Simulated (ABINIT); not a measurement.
# LiF (Griceite): Bethe-Salpeter spectra with ABINIT

Aim: the absorption spectrum of LiF (Griceite) with electron-hole interaction, and what each part of the kernel does.

Main program and level: ABINIT 10.8.3; PBE and many-body steps on it, plane waves.

Report form: the programs' logs are mostly left out.

## (1) Starting point

Symmetry: Fm-3m, No. 225, cubic system. Conventional cell: a = 4.028 Å, b = 4.028 Å, c = 4.028 Å, α = 90.00°, β = 90.00°, γ = 90.00°. Nearest to Li lie 6 F at 2.01 Å. Nearest to F lie 6 Li at 2.01 Å. Farther neighbours and most contacts between anions are not listed.

As a file:

```cif
data_structure
_symmetry_space_group_name_H-M 'P 1'
_symmetry_Int_Tables_number 1
_cell_length_a 2.8482
_cell_length_b 2.8482
_cell_length_c 2.8482
_cell_angle_alpha 60.000
_cell_angle_beta 60.000
_cell_angle_gamma 60.000
_cell_volume 16.34
loop_
_atom_site_label
_atom_site_type_symbol
_atom_site_fract_x
_atom_site_fract_y
_atom_site_fract_z
_atom_site_occupancy
Li1 Li 0.00000 0.00000 0.00000 1
F2 F 0.50000 0.50000 0.50000 1
```

The cell and positions come from the Crystallography Open Database and are kept as given unless a step says otherwise.

## (2) Empty states on the mesh, 8×8×8 mesh, 102 bands

This step: ABINIT 10.8.3; DFT, PBE, plane waves, norm-conserving pseudopotentials.

The sums over transitions need many empty states on a uniform mesh; this step solves for them.

run.abi reads:

```
acell 3*1.0 Angstrom
rprim 
  0.000000000000 2.014000000000 2.014000000000
  2.014000000000 0.000000000000 2.014000000000
  2.014000000000 2.014000000000 -0.000000000000
ntypat 2
znucl 3 9
natom 2
typat 1 2
xred 
  0.000000000000 0.000000000000 0.000000000000
  0.500000000000 0.500000000000 0.500000000000
pp_dirpath "pseudos"
pseudos "Li.upf, F.upf"
ecut 36
ngkpt 8 8 8
nshiftk 1
shiftk 0 0 0
kptopt 1
chksymbreak 0
irdden 1
istwfk *1
nband 102
prtvol 0
optdriver 6
gwr_task "HDIAGO"
paral_kgb 0
occopt 1
indata_prefix "in"
outdata_prefix "out"
tmpdata_prefix "tmp"
```

Started as:

```sh
$ OMP_NUM_THREADS=1 mpirun -n 8 abinit run.abi > log
```

The job ended after 8.6 s (8 MPI ranks of Arm Neoverse V1, shared host; peak memory 1 GiB; 68 s of CPU time).

This step gave:

| Item | Value |
| --- | --- |
| gap | 9.115 eV |
| k of the valence top | 0, 0, 0 |
| k of the conduction bottom | 0, 0, 0 |
| least direct gap | 9.115 eV |
| k points computed | 29 |
| lowest point of the top converged band, above the valence top | 169.8121 eV |

On this mesh the gap is 9.115 eV.

The density comes from a self-consistent run that is not shown.

## (3) Screening, 8×8×8 mesh, 94 bands, screening to 239.5 eV

The RPA dielectric matrix is built and inverted for each q.

This step: RPA screening on PBE, plane waves, norm-conserving pseudopotentials.

run.abi: that of step 2 with these lines changed.

```diff
@@ -20,10 +20,11 @@
 chksymbreak 0
-irdden 1
 istwfk *1
-nband 102
-prtvol 0
-optdriver 6
-gwr_task "HDIAGO"
-paral_kgb 0
 occopt 1
+irdwfk 1
+optdriver 3
+nband 94
+ecuteps 8.8
+inclvkb 2
+awtr 1
+symchi 1
 indata_prefix "in"
```

Run time: 1.8 min. Hardware: 8 MPI ranks; peak memory 1.7 GiB.

This step gave:

| Quantity | Value |
| --- | --- |
| ε∞ with local fields, on this mesh, along the program's q direction | 1.967 |
| the same without local fields | 2.078 |
| plasma frequency | 29.05 eV |
| plane waves in the screening matrix | 137 |

Local fields lower ε∞ by 5 %.

## (4) Self-energy, 8×8×8 mesh, 94 bands, screening to 239.5 eV

The self-energy is evaluated for the states that the input lists, and the levels follow from it, in one-shot runs by the linearised quasiparticle equation.

This step: G0W0 on PBE, plane waves, norm-conserving pseudopotentials.

run.abi: that of step 3 with these lines changed.

```diff
@@ -23,8 +23,15 @@
 irdwfk 1
-optdriver 3
+optdriver 4
 nband 94
+gwcalctyp 0
+ecutsigx 36
+symsigma 1
+nkptgw 1
+kptgw 
+  0.0000000000 0.0000000000 0.0000000000
+bdgw 
+  3 9
 ecuteps 8.8
-inclvkb 2
-awtr 1
-symchi 1
+irdscr 1
+ppmodel 1
 indata_prefix "in"
```

It took 4.8 s on 8 MPI ranks; peak memory 1.2 GiB.

This step gave:

- G0W0 gap on the points computed: 13.36 eV
- starting gap on the mesh: 9.115 eV
- k of the valence top: 0, 0, 0
- k of the conduction bottom: 0, 0, 0
- least direct G0W0 gap on the computed points: 13.36 eV

The gap on the mesh goes from 9.11 eV to 13.36 eV, a correction of +4.25 eV.

The gap opens by 4.246 eV; the next steps shift the empty bands rigidly by 4.246 eV.

## (5) Excitons

Optical absorption needs the electron-hole interaction, solved here in a basis of vertical transitions on the mesh.

This step: Bethe-Salpeter equation on PBE with a scissors shift, plane waves, norm-conserving pseudopotentials.

run.abi: that of step 4 with these lines changed.

```diff
@@ -23,15 +23,17 @@
 irdwfk 1
-optdriver 4
-nband 94
-gwcalctyp 0
-ecutsigx 36
-symsigma 1
-nkptgw 1
-kptgw 
-  0.0000000000 0.0000000000 0.0000000000
-bdgw 
-  3 9
-ecuteps 8.8
+optdriver 99
+bs_calctype 1
+mbpt_sciss 4.246 eV
+bs_loband 3
+nband 7
+bs_exchange_term 1
+bs_coulomb_term 11
+bs_coupling 0
+bs_algorithm 1
+bs_freq_mesh 0 19 0.1 eV
+zcut 0.15 eV
+ecuteps 4
+ecutwfn 18
+inclvkb 2
 irdscr 1
-ppmodel 1
 indata_prefix "in"
```

The job ended after 2.4 min (8 MPI ranks; peak memory 0.72 GiB).

Numbers from this step:

| Item | Value |
| --- | --- |
| direct gap of the transition levels | 13.36 eV |
| transitions in the window | 3072 |
| first strong exciton (over a fiftieth of the strongest listed) | 11.16 eV |
| lowest state | 11.16 eV |
| binding of the lowest state below the direct gap | 2.202 eV |
| Coulomb term of one mesh cell | 1.024 eV |

The lowest state lies at 11.159 eV, 2.202 eV under the direct gap.

Lines within 3 meV are set at the lowest of them, and the highest group, which the list may cut short, is left out. Lines of the exciton spectrum (strongest = 100):

| position (eV) | lines merged | oscillator strength, relative |
| --- | --- | --- |
| 11.159 | 1 | 100 |
| 11.200 | 1 | 89 |
| 11.203 | 1 | 88 |
| 12.421 | 1 | 10 |
| 12.429 | 2 | 17 |
| 12.522 | 1 | 0.0 |
| 12.527 | 2 | 0.0 |
| 12.573 | 2 | 0.0 |
| 12.688 | 2 | 0.0 |
| 12.693 | 1 | 0.0 |

The ε₂ has structure finer than the step of the table below, so its rows give means over 0.5 eV, whole bins alone (the curve runs from 0 to 18.9 eV). Peaks (eV: height): BSE 11.20: 9.65, 13.00: 1.84; no electron-hole interaction 15.30: 2.46, 16.00: 3.75, 17.00: 1.88, 18.50: 1.21; Kohn-Sham, no shift 11.00: 2.42, 11.70: 3.84, 12.70: 1.79, 14.20: 1.27, 17.00: 2.59.

Mean over the three Cartesian directions of q; broadening 0.15 eV; transition window only. Limits: finite bands, cutoff and mesh. ε₂ against photon energy; means over each step:

| photon energy (eV) | BSE | no electron-hole interaction | Kohn-Sham, no shift |
| --- | --- | --- | --- |
| 0.5 | 5.0e-4 | 2.2e-4 | 5.8e-4 |
| 1.0 | 0.00107 | 4.7e-4 | 0.00118 |
| 1.5 | 0.00161 | 7.3e-4 | 0.00180 |
| 2.0 | 0.00222 | 9.8e-4 | 0.00246 |
| 2.5 | 0.00285 | 0.00124 | 0.00317 |
| 3.0 | 0.00357 | 0.00152 | 0.00396 |
| 3.5 | 0.00435 | 0.00183 | 0.00490 |
| 4.0 | 0.00529 | 0.00215 | 0.00592 |
| 4.5 | 0.00634 | 0.00250 | 0.00715 |
| 5.0 | 0.00762 | 0.00289 | 0.00864 |
| 5.5 | 0.00916 | 0.00330 | 0.0105 |
| 6.0 | 0.0111 | 0.00380 | 0.0129 |
| 6.5 | 0.0136 | 0.00434 | 0.0161 |
| 7.0 | 0.0169 | 0.00498 | 0.0205 |
| 7.5 | 0.0216 | 0.00572 | 0.0272 |
| 8.0 | 0.0283 | 0.00660 | 0.0385 |
| 8.5 | 0.0388 | 0.00765 | 0.0630 |
| 9.0 | 0.0567 | 0.00892 | 0.170 |
| 9.5 | 0.0920 | 0.0105 | 0.531 |
| 10.0 | 0.180 | 0.0125 | 0.872 |
| 10.5 | 0.550 | 0.0152 | 1.23 |
| 11.0 | 4.72 | 0.0189 | 2.10 |
| 11.5 | 2.89 | 0.0243 | 2.33 |
| 12.0 | 0.587 | 0.0328 | 2.47 |
| 12.5 | 0.974 | 0.0486 | 1.41 |
| 13.0 | 1.50 | 0.0985 | 1.64 |
| 13.5 | 0.960 | 0.303 | 1.39 |
| 14.0 | 0.897 | 0.731 | 0.922 |
| 14.5 | 0.917 | 1.04 | 0.769 |
| 15.0 | 0.872 | 1.73 | 0.789 |
| 15.5 | 0.871 | 1.86 | 0.565 |
| 16.0 | 0.859 | 3.03 | 0.758 |
| 16.5 | 0.675 | 1.64 | 1.10 |
| 17.0 | 0.469 | 1.56 | 2.20 |
| 17.5 | 0.496 | 1.61 | 1.48 |
| 18.0 | 0.688 | 1.00 | 0.920 |
| 18.5 | 0.855 | 0.956 | 0.527 |

## (6) Triplet (no exchange term)

run.abi: that of step 5 with these lines changed.

```diff
@@ -28,3 +28,3 @@
 nband 7
-bs_exchange_term 1
+bs_exchange_term 0
 bs_coulomb_term 11
@@ -32,3 +32,3 @@
 bs_algorithm 1
-bs_freq_mesh 0 19 0.1 eV
+bs_freq_mesh 0 17 0.1 eV
 zcut 0.15 eV
```

The job ended after 2.4 min (8 MPI ranks; peak memory 0.72 GiB).

The lowest triplet lies at 10.988 eV; without spin-orbit coupling triplets are dark, so no spectrum is read.

## (7) Beyond Tamm-Dancoff

run.abi: that of step 6 with these lines changed.

```diff
@@ -28,5 +28,5 @@
 nband 7
-bs_exchange_term 0
+bs_exchange_term 1
 bs_coulomb_term 11
-bs_coupling 0
+bs_coupling 1
 bs_algorithm 1
```

The job ended after 20 min (8 MPI ranks; peak memory 1.8 GiB).

Numbers from this step:

| Item | Value |
| --- | --- |
| direct gap of the transition levels | 13.36 eV |
| transitions in the window | 3072 |
| lowest state | 11.16 eV |
| binding of the lowest state below the direct gap | 2.201 eV |
| Coulomb term of one mesh cell | 1.024 eV |

The lowest state lies at 11.160 eV, 2.201 eV under the direct gap.

The ε₂ has structure finer than the step of the table below, so its rows give means over 0.5 eV, whole bins alone (the curve runs from 0 to 16.9 eV). Peaks (eV: height): BSE 11.20: 9.65, 13.00: 1.84; no electron-hole interaction 15.30: 2.46, 16.00: 3.75; Kohn-Sham, no shift 11.00: 2.42, 11.70: 3.84, 12.70: 1.79, 14.20: 1.27.

Mean over the three Cartesian directions of q; broadening 0.15 eV; transition window only. Limits: finite bands, cutoff and mesh. Table of ε₂ by photon energy; means over each step:

| photon energy (eV) | BSE | no electron-hole interaction | Kohn-Sham, no shift |
| --- | --- | --- | --- |
| 0.5 | 5.0e-4 | 2.2e-4 | 5.8e-4 |
| 1.0 | 0.00108 | 4.7e-4 | 0.00118 |
| 1.5 | 0.00162 | 7.3e-4 | 0.00180 |
| 2.0 | 0.00222 | 9.8e-4 | 0.00246 |
| 2.5 | 0.00286 | 0.00124 | 0.00317 |
| 3.0 | 0.00357 | 0.00152 | 0.00396 |
| 3.5 | 0.00436 | 0.00183 | 0.00490 |
| 4.0 | 0.00529 | 0.00215 | 0.00592 |
| 4.5 | 0.00634 | 0.00250 | 0.00715 |
| 5.0 | 0.00762 | 0.00289 | 0.00864 |
| 5.5 | 0.00917 | 0.00330 | 0.0105 |
| 6.0 | 0.0111 | 0.00380 | 0.0129 |
| 6.5 | 0.0136 | 0.00434 | 0.0161 |
| 7.0 | 0.0170 | 0.00498 | 0.0205 |
| 7.5 | 0.0216 | 0.00572 | 0.0272 |
| 8.0 | 0.0283 | 0.00660 | 0.0385 |
| 8.5 | 0.0388 | 0.00765 | 0.0630 |
| 9.0 | 0.0568 | 0.00892 | 0.170 |
| 9.5 | 0.0921 | 0.0105 | 0.531 |
| 10.0 | 0.181 | 0.0125 | 0.872 |
| 10.5 | 0.552 | 0.0152 | 1.23 |
| 11.0 | 4.73 | 0.0189 | 2.10 |
| 11.5 | 2.88 | 0.0243 | 2.33 |
| 12.0 | 0.587 | 0.0328 | 2.47 |
| 12.5 | 0.975 | 0.0486 | 1.41 |
| 13.0 | 1.50 | 0.0985 | 1.64 |
| 13.5 | 0.959 | 0.303 | 1.39 |
| 14.0 | 0.895 | 0.731 | 0.922 |
| 14.5 | 0.915 | 1.04 | 0.769 |
| 15.0 | 0.870 | 1.73 | 0.789 |
| 15.5 | 0.869 | 1.86 | 0.565 |
| 16.0 | 0.858 | 3.03 | 0.758 |
| 16.5 | 0.674 | 1.64 | 1.10 |

## (8) RPA with local fields (no direct term)

run.abi: that of step 7 with these lines changed.

```diff
@@ -29,6 +29,6 @@
 bs_exchange_term 1
-bs_coulomb_term 11
-bs_coupling 1
-bs_algorithm 1
-bs_freq_mesh 0 17 0.1 eV
+bs_coulomb_term 0
+bs_coupling 0
+bs_algorithm 2
+bs_freq_mesh 0 19 0.1 eV
 zcut 0.15 eV
@@ -38,2 +38,4 @@
 irdscr 1
+bs_haydock_niter 300
+bs_haydock_tol -0.02 0
 indata_prefix "in"
```

Wall time 3.4 s (8 MPI ranks); peak memory 0.67 GiB; 26 s of CPU time.

This step gave:

```
direct gap of the transition levels : 13.36 eV
transitions in the window           : 3072
```

## (9) Dielectric constant by perturbation theory

ε∞ sets how strongly the crystal screens. Perturbation theory gives it with local fields and without a sum over empty bands.

This step: DFT, PBE, linear response to an electric field, plane waves, norm-conserving pseudopotentials.

run.abi reads:

```
acell 3*1.0 Angstrom
rprim 
  0.000000000000 2.014000000000 2.014000000000
  2.014000000000 0.000000000000 2.014000000000
  2.014000000000 2.014000000000 -0.000000000000
ntypat 2
znucl 3 9
natom 2
typat 1 2
xred 
  0.000000000000 0.000000000000 0.000000000000
  0.500000000000 0.500000000000 0.500000000000
pp_dirpath "pseudos"
pseudos "Li.upf, F.upf"
ecut 36
ngkpt 10 10 10
nshiftk 1
shiftk 0.5 0.5 0.5
chksymbreak 0
ndtset 3
nband 5
occopt 1
istwfk *1
nstep 60
tolwfr1 1e-18
iscf2 -3
rfelfd2 2
kptopt2 2
getwfk2 1
tolwfr2 1e-18
rfelfd3 3
kptopt3 2
getwfk3 1
getddk3 2
tolvrs3 1e-08
rfdir 1 1 1
nqpt2 1
nqpt3 1
qpt 0 0 0
prtwf3 0
prtden 0
optforces1 0
optstress1 0
kptopt1 1
indata_prefix "in"
outdata_prefix "out"
tmpdata_prefix "tmp"
```

Elapsed: 45 s, on 8 MPI ranks; peak memory 0.66 GiB.

The field response gives a mean ε∞ of 2.05, which the model screening below takes as its input.

## (10) Model screening

This step: Bethe-Salpeter equation on PBE with a scissors shift, plane waves, norm-conserving pseudopotentials.

run.abi reads:

```
acell 3*1.0 Angstrom
rprim 
  0.000000000000 2.014000000000 2.014000000000
  2.014000000000 0.000000000000 2.014000000000
  2.014000000000 2.014000000000 -0.000000000000
ntypat 2
znucl 3 9
natom 2
typat 1 2
xred 
  0.000000000000 0.000000000000 0.000000000000
  0.500000000000 0.500000000000 0.500000000000
pp_dirpath "pseudos"
pseudos "Li.upf, F.upf"
ecut 36
ngkpt 8 8 8
nshiftk 1
shiftk 0 0 0
kptopt 1
chksymbreak 0
istwfk *1
occopt 1
irdwfk 1
optdriver 99
bs_calctype 1
mbpt_sciss 4.246 eV
bs_loband 3
nband 7
bs_exchange_term 1
bs_coulomb_term 21
bs_coupling 0
bs_algorithm 2
bs_freq_mesh 0 19 0.1 eV
zcut 0.15 eV
ecuteps 4
ecutwfn 18
inclvkb 2
mdf_epsinf 2.05
irdden 1
bs_haydock_niter 300
bs_haydock_tol -0.02 0
indata_prefix "in"
outdata_prefix "out"
tmpdata_prefix "tmp"
```

The job ended after 28 s (8 MPI ranks; peak memory 0.71 GiB; 3.7 min of CPU time).

This step gave:

| Quantity | Value |
| --- | --- |
| direct gap of the transition levels | 13.36 eV |
| transitions in the window | 3072 |
| Coulomb term of one mesh cell | 0.9822 eV |

The ε₂ has structure finer than the step of the table below, so its rows give means over 0.5 eV, whole bins alone (the curve runs from 0 to 18.9 eV). Peaks (eV: height): BSE 11.30: 9.43, 13.00: 1.89; no electron-hole interaction 15.30: 2.46, 16.00: 3.75, 17.00: 1.88, 18.50: 1.21; Kohn-Sham, no shift 11.00: 2.42, 11.70: 3.84, 12.70: 1.79, 14.20: 1.27, 17.00: 2.59.

Mean over the three Cartesian directions of q; broadening 0.15 eV; transition window only. Limits: finite bands, cutoff and mesh; exciton not shown settled in the k mesh. Table of ε₂ by photon energy; means over each step:

| photon energy (eV) | BSE | no electron-hole interaction | Kohn-Sham, no shift |
| --- | --- | --- | --- |
| 0.5 | 5.0e-4 | 2.2e-4 | 5.8e-4 |
| 1.0 | 0.001 | 4.7e-4 | 0.00118 |
| 1.5 | 0.00157 | 7.3e-4 | 0.00180 |
| 2.0 | 0.00213 | 9.8e-4 | 0.00246 |
| 2.5 | 0.00274 | 0.00124 | 0.00317 |
| 3.0 | 0.00343 | 0.00152 | 0.00396 |
| 3.5 | 0.00418 | 0.00183 | 0.00490 |
| 4.0 | 0.00505 | 0.00215 | 0.00592 |
| 4.5 | 0.00606 | 0.00250 | 0.00715 |
| 5.0 | 0.00727 | 0.00289 | 0.00864 |
| 5.5 | 0.00872 | 0.00330 | 0.0105 |
| 6.0 | 0.0105 | 0.00380 | 0.0129 |
| 6.5 | 0.0129 | 0.00434 | 0.0161 |
| 7.0 | 0.0159 | 0.00498 | 0.0205 |
| 7.5 | 0.0201 | 0.00572 | 0.0272 |
| 8.0 | 0.0261 | 0.00660 | 0.0385 |
| 8.5 | 0.0353 | 0.00765 | 0.0630 |
| 9.0 | 0.0505 | 0.00892 | 0.170 |
| 9.5 | 0.0791 | 0.0105 | 0.531 |
| 10.0 | 0.145 | 0.0125 | 0.872 |
| 10.5 | 0.374 | 0.0152 | 1.23 |
| 11.0 | 2.74 | 0.0189 | 2.10 |
| 11.5 | 4.71 | 0.0243 | 2.33 |
| 12.0 | 0.712 | 0.0328 | 2.47 |
| 12.5 | 0.972 | 0.0486 | 1.41 |
| 13.0 | 1.51 | 0.0985 | 1.64 |
| 13.5 | 1.03 | 0.303 | 1.39 |
| 14.0 | 0.963 | 0.731 | 0.922 |
| 14.5 | 0.844 | 1.04 | 0.769 |
| 15.0 | 0.890 | 1.73 | 0.789 |
| 15.5 | 0.821 | 1.86 | 0.565 |
| 16.0 | 0.853 | 3.03 | 0.758 |
| 16.5 | 0.696 | 1.64 | 1.10 |
| 17.0 | 0.471 | 1.56 | 2.20 |
| 17.5 | 0.487 | 1.61 | 1.48 |
| 18.0 | 0.637 | 1.00 | 0.920 |
| 18.5 | 0.769 | 0.956 | 0.527 |

## (11) Empty states on the mesh, 10×10×10 mesh, 19 bands

This step: DFT, PBE, plane waves, norm-conserving pseudopotentials.

run.abi reads:

```
acell 3*1.0 Angstrom
rprim 
  0.000000000000 2.014000000000 2.014000000000
  2.014000000000 0.000000000000 2.014000000000
  2.014000000000 2.014000000000 -0.000000000000
ntypat 2
znucl 3 9
natom 2
typat 1 2
xred 
  0.000000000000 0.000000000000 0.000000000000
  0.500000000000 0.500000000000 0.500000000000
pp_dirpath "pseudos"
pseudos "Li.upf, F.upf"
ecut 36
ngkpt 10 10 10
nshiftk 1
shiftk 0.11 0.21 0.31
kptopt 3
chksymbreak 0
iscf -2
irdden 1
istwfk *1
nband 19
nbdbuf 4
tolwfr 1e-09
nstep 60
prtvol 0
indata_prefix "in"
outdata_prefix "out"
tmpdata_prefix "tmp"
```

The job ended after 35 s (8 MPI ranks; peak memory 0.77 GiB).

This step gave:

| Item | Value |
| --- | --- |
| gap | 9.138 eV |
| k of the valence top | 0.011, 0.021, 0.031 |
| k of the conduction bottom | 0.011, 0.021, 0.031 |
| least direct gap | 9.138 eV |
| k points computed | 1000 |
| lowest point of the top converged band, above the valence top | 31.68 eV |

On this mesh the gap is 9.138 eV.

## (12) Denser, shifted k mesh (10×10×10)

This step: Bethe-Salpeter equation on PBE with a scissors shift, plane waves, norm-conserving pseudopotentials.

run.abi: that of step 11 with these lines changed.

```diff
@@ -20,10 +20,23 @@
 chksymbreak 0
-iscf -2
+istwfk *1
+occopt 1
+irdwfk 1
+optdriver 99
+bs_calctype 1
+mbpt_sciss 4.246 eV
+bs_loband 3
+nband 7
+bs_exchange_term 1
+bs_coulomb_term 21
+bs_coupling 0
+bs_algorithm 2
+bs_freq_mesh 0 19 0.1 eV
+zcut 0.15 eV
+ecuteps 3
+ecutwfn 18
+inclvkb 2
+mdf_epsinf 2.05
 irdden 1
-istwfk *1
-nband 19
-nbdbuf 4
-tolwfr 1e-09
-nstep 60
-prtvol 0
+bs_haydock_niter 300
+bs_haydock_tol -0.02 0
 indata_prefix "in"
```

Elapsed: 2 min, on 8 MPI ranks; peak memory 2.9 GiB.

Numbers from this step:

| Item | Value |
| --- | --- |
| direct gap of the transition levels | 13.38 eV |
| transitions in the window | 6000 |
| Coulomb term of one mesh cell | 0.7858 eV |

The ε₂ has structure finer than the step of the table below, so its rows give means over 0.5 eV, whole bins alone (the curve runs from 0 to 18.9 eV). Peaks (eV: height): BSE 11.10: 11.0; no electron-hole interaction 15.70: 2.63; Kohn-Sham, no shift 11.50: 2.62, 17.10: 2.45.

Mean over the three Cartesian directions of q; broadening 0.15 eV; transition window only. Limits: finite bands, cutoff and mesh; exciton not shown settled in the k mesh. ε₂ against photon energy; means over each step:

| photon energy (eV) | BSE | no electron-hole interaction | Kohn-Sham, no shift |
| --- | --- | --- | --- |
| 0.5 | 5.8e-4 | 2.2e-4 | 5.8e-4 |
| 1.0 | 0.00118 | 4.7e-4 | 0.00118 |
| 1.5 | 0.00180 | 7.3e-4 | 0.00180 |
| 2.0 | 0.00246 | 9.8e-4 | 0.00246 |
| 2.5 | 0.00317 | 0.00124 | 0.00317 |
| 3.0 | 0.00396 | 0.00152 | 0.00396 |
| 3.5 | 0.00490 | 0.00183 | 0.00490 |
| 4.0 | 0.00592 | 0.00215 | 0.00594 |
| 4.5 | 0.00713 | 0.00251 | 0.00717 |
| 5.0 | 0.00859 | 0.00290 | 0.00868 |
| 5.5 | 0.0104 | 0.00331 | 0.0105 |
| 6.0 | 0.0126 | 0.00380 | 0.0130 |
| 6.5 | 0.0156 | 0.00436 | 0.0161 |
| 7.0 | 0.0195 | 0.00500 | 0.0206 |
| 7.5 | 0.0250 | 0.00574 | 0.0273 |
| 8.0 | 0.0331 | 0.00660 | 0.0386 |
| 8.5 | 0.0459 | 0.00765 | 0.0628 |
| 9.0 | 0.0681 | 0.00892 | 0.172 |
| 9.5 | 0.113 | 0.0105 | 0.534 |
| 10.0 | 0.229 | 0.0126 | 0.873 |
| 10.5 | 0.754 | 0.0153 | 1.24 |
| 11.0 | 6.30 | 0.0190 | 2.04 |
| 11.5 | 2.74 | 0.0244 | 2.52 |
| 12.0 | 0.553 | 0.0329 | 2.05 |
| 12.5 | 1.18 | 0.0487 | 1.87 |
| 13.0 | 1.37 | 0.0948 | 1.47 |
| 13.5 | 1.21 | 0.342 | 1.30 |
| 14.0 | 0.834 | 0.700 | 1.03 |
| 14.5 | 0.672 | 1.04 | 0.817 |
| 15.0 | 0.900 | 1.61 | 0.674 |
| 15.5 | 1.00 | 2.41 | 0.537 |
| 16.0 | 0.725 | 2.32 | 0.853 |
| 16.5 | 0.634 | 1.94 | 1.13 |
| 17.0 | 0.643 | 1.67 | 2.08 |
| 17.5 | 0.674 | 1.38 | 1.55 |
| 18.0 | 0.806 | 1.19 | 0.841 |
| 18.5 | 1.07 | 0.893 | 0.692 |

## (13) Empty states on the mesh, 14×14×14 mesh, 19 bands

This step: DFT, PBE, plane waves, norm-conserving pseudopotentials.

run.abi reads:

```
acell 3*1.0 Angstrom
rprim 
  0.000000000000 2.014000000000 2.014000000000
  2.014000000000 0.000000000000 2.014000000000
  2.014000000000 2.014000000000 -0.000000000000
ntypat 2
znucl 3 9
natom 2
typat 1 2
xred 
  0.000000000000 0.000000000000 0.000000000000
  0.500000000000 0.500000000000 0.500000000000
pp_dirpath "pseudos"
pseudos "Li.upf, F.upf"
ecut 36
ngkpt 14 14 14
nshiftk 1
shiftk 0.11 0.21 0.31
kptopt 3
chksymbreak 0
iscf -2
irdden 1
istwfk *1
nband 19
nbdbuf 4
tolwfr 1e-09
nstep 60
prtvol 0
indata_prefix "in"
outdata_prefix "out"
tmpdata_prefix "tmp"
```

It took 93 s on 8 MPI ranks; peak memory 1.4 GiB.

This step gave:

```yaml
gap: 9.126 eV
k_of_the_valence_top: -0.0636, -0.0564, -0.1207
k_of_the_conduction_bottom: 0.0079, 0.015, 0.0221
least_direct_gap: 9.127 eV
k_points_computed: 2744
lowest_point_of_the_top_converged_band_above_the_valence_top: 31.63 eV
```

On this mesh the gap is 9.126 eV.

[end of part 1 of 2]

[Paths, hosts, dates, memory and timing lines, banners, echoed tables and standing remarks are left out of the program output.]

[Logs are printed without paths, hosts, clocks, repeated set-up lines and the standing remarks that a program may print on its own settings, such as how far it seeks lower states.]

[Runs of the session that timed out or met a known fault of the program may be left out.]

[Hosts, paths, dates, database ids (printed as entryN), source tags and the programs' standing remarks are cut or masked in the printed files.]

[G0W0 gaps are taken among the corrected bands and points alone; a level outside them can change the order at an edge.]

[Where the unnamed code stands beside ABINIT at settings called matched, ABINIT's density can come from a denser mesh and the files from another edition; pairs whose starting gaps differed by over 0.03 eV were left out, so agreement reads better than it is.]
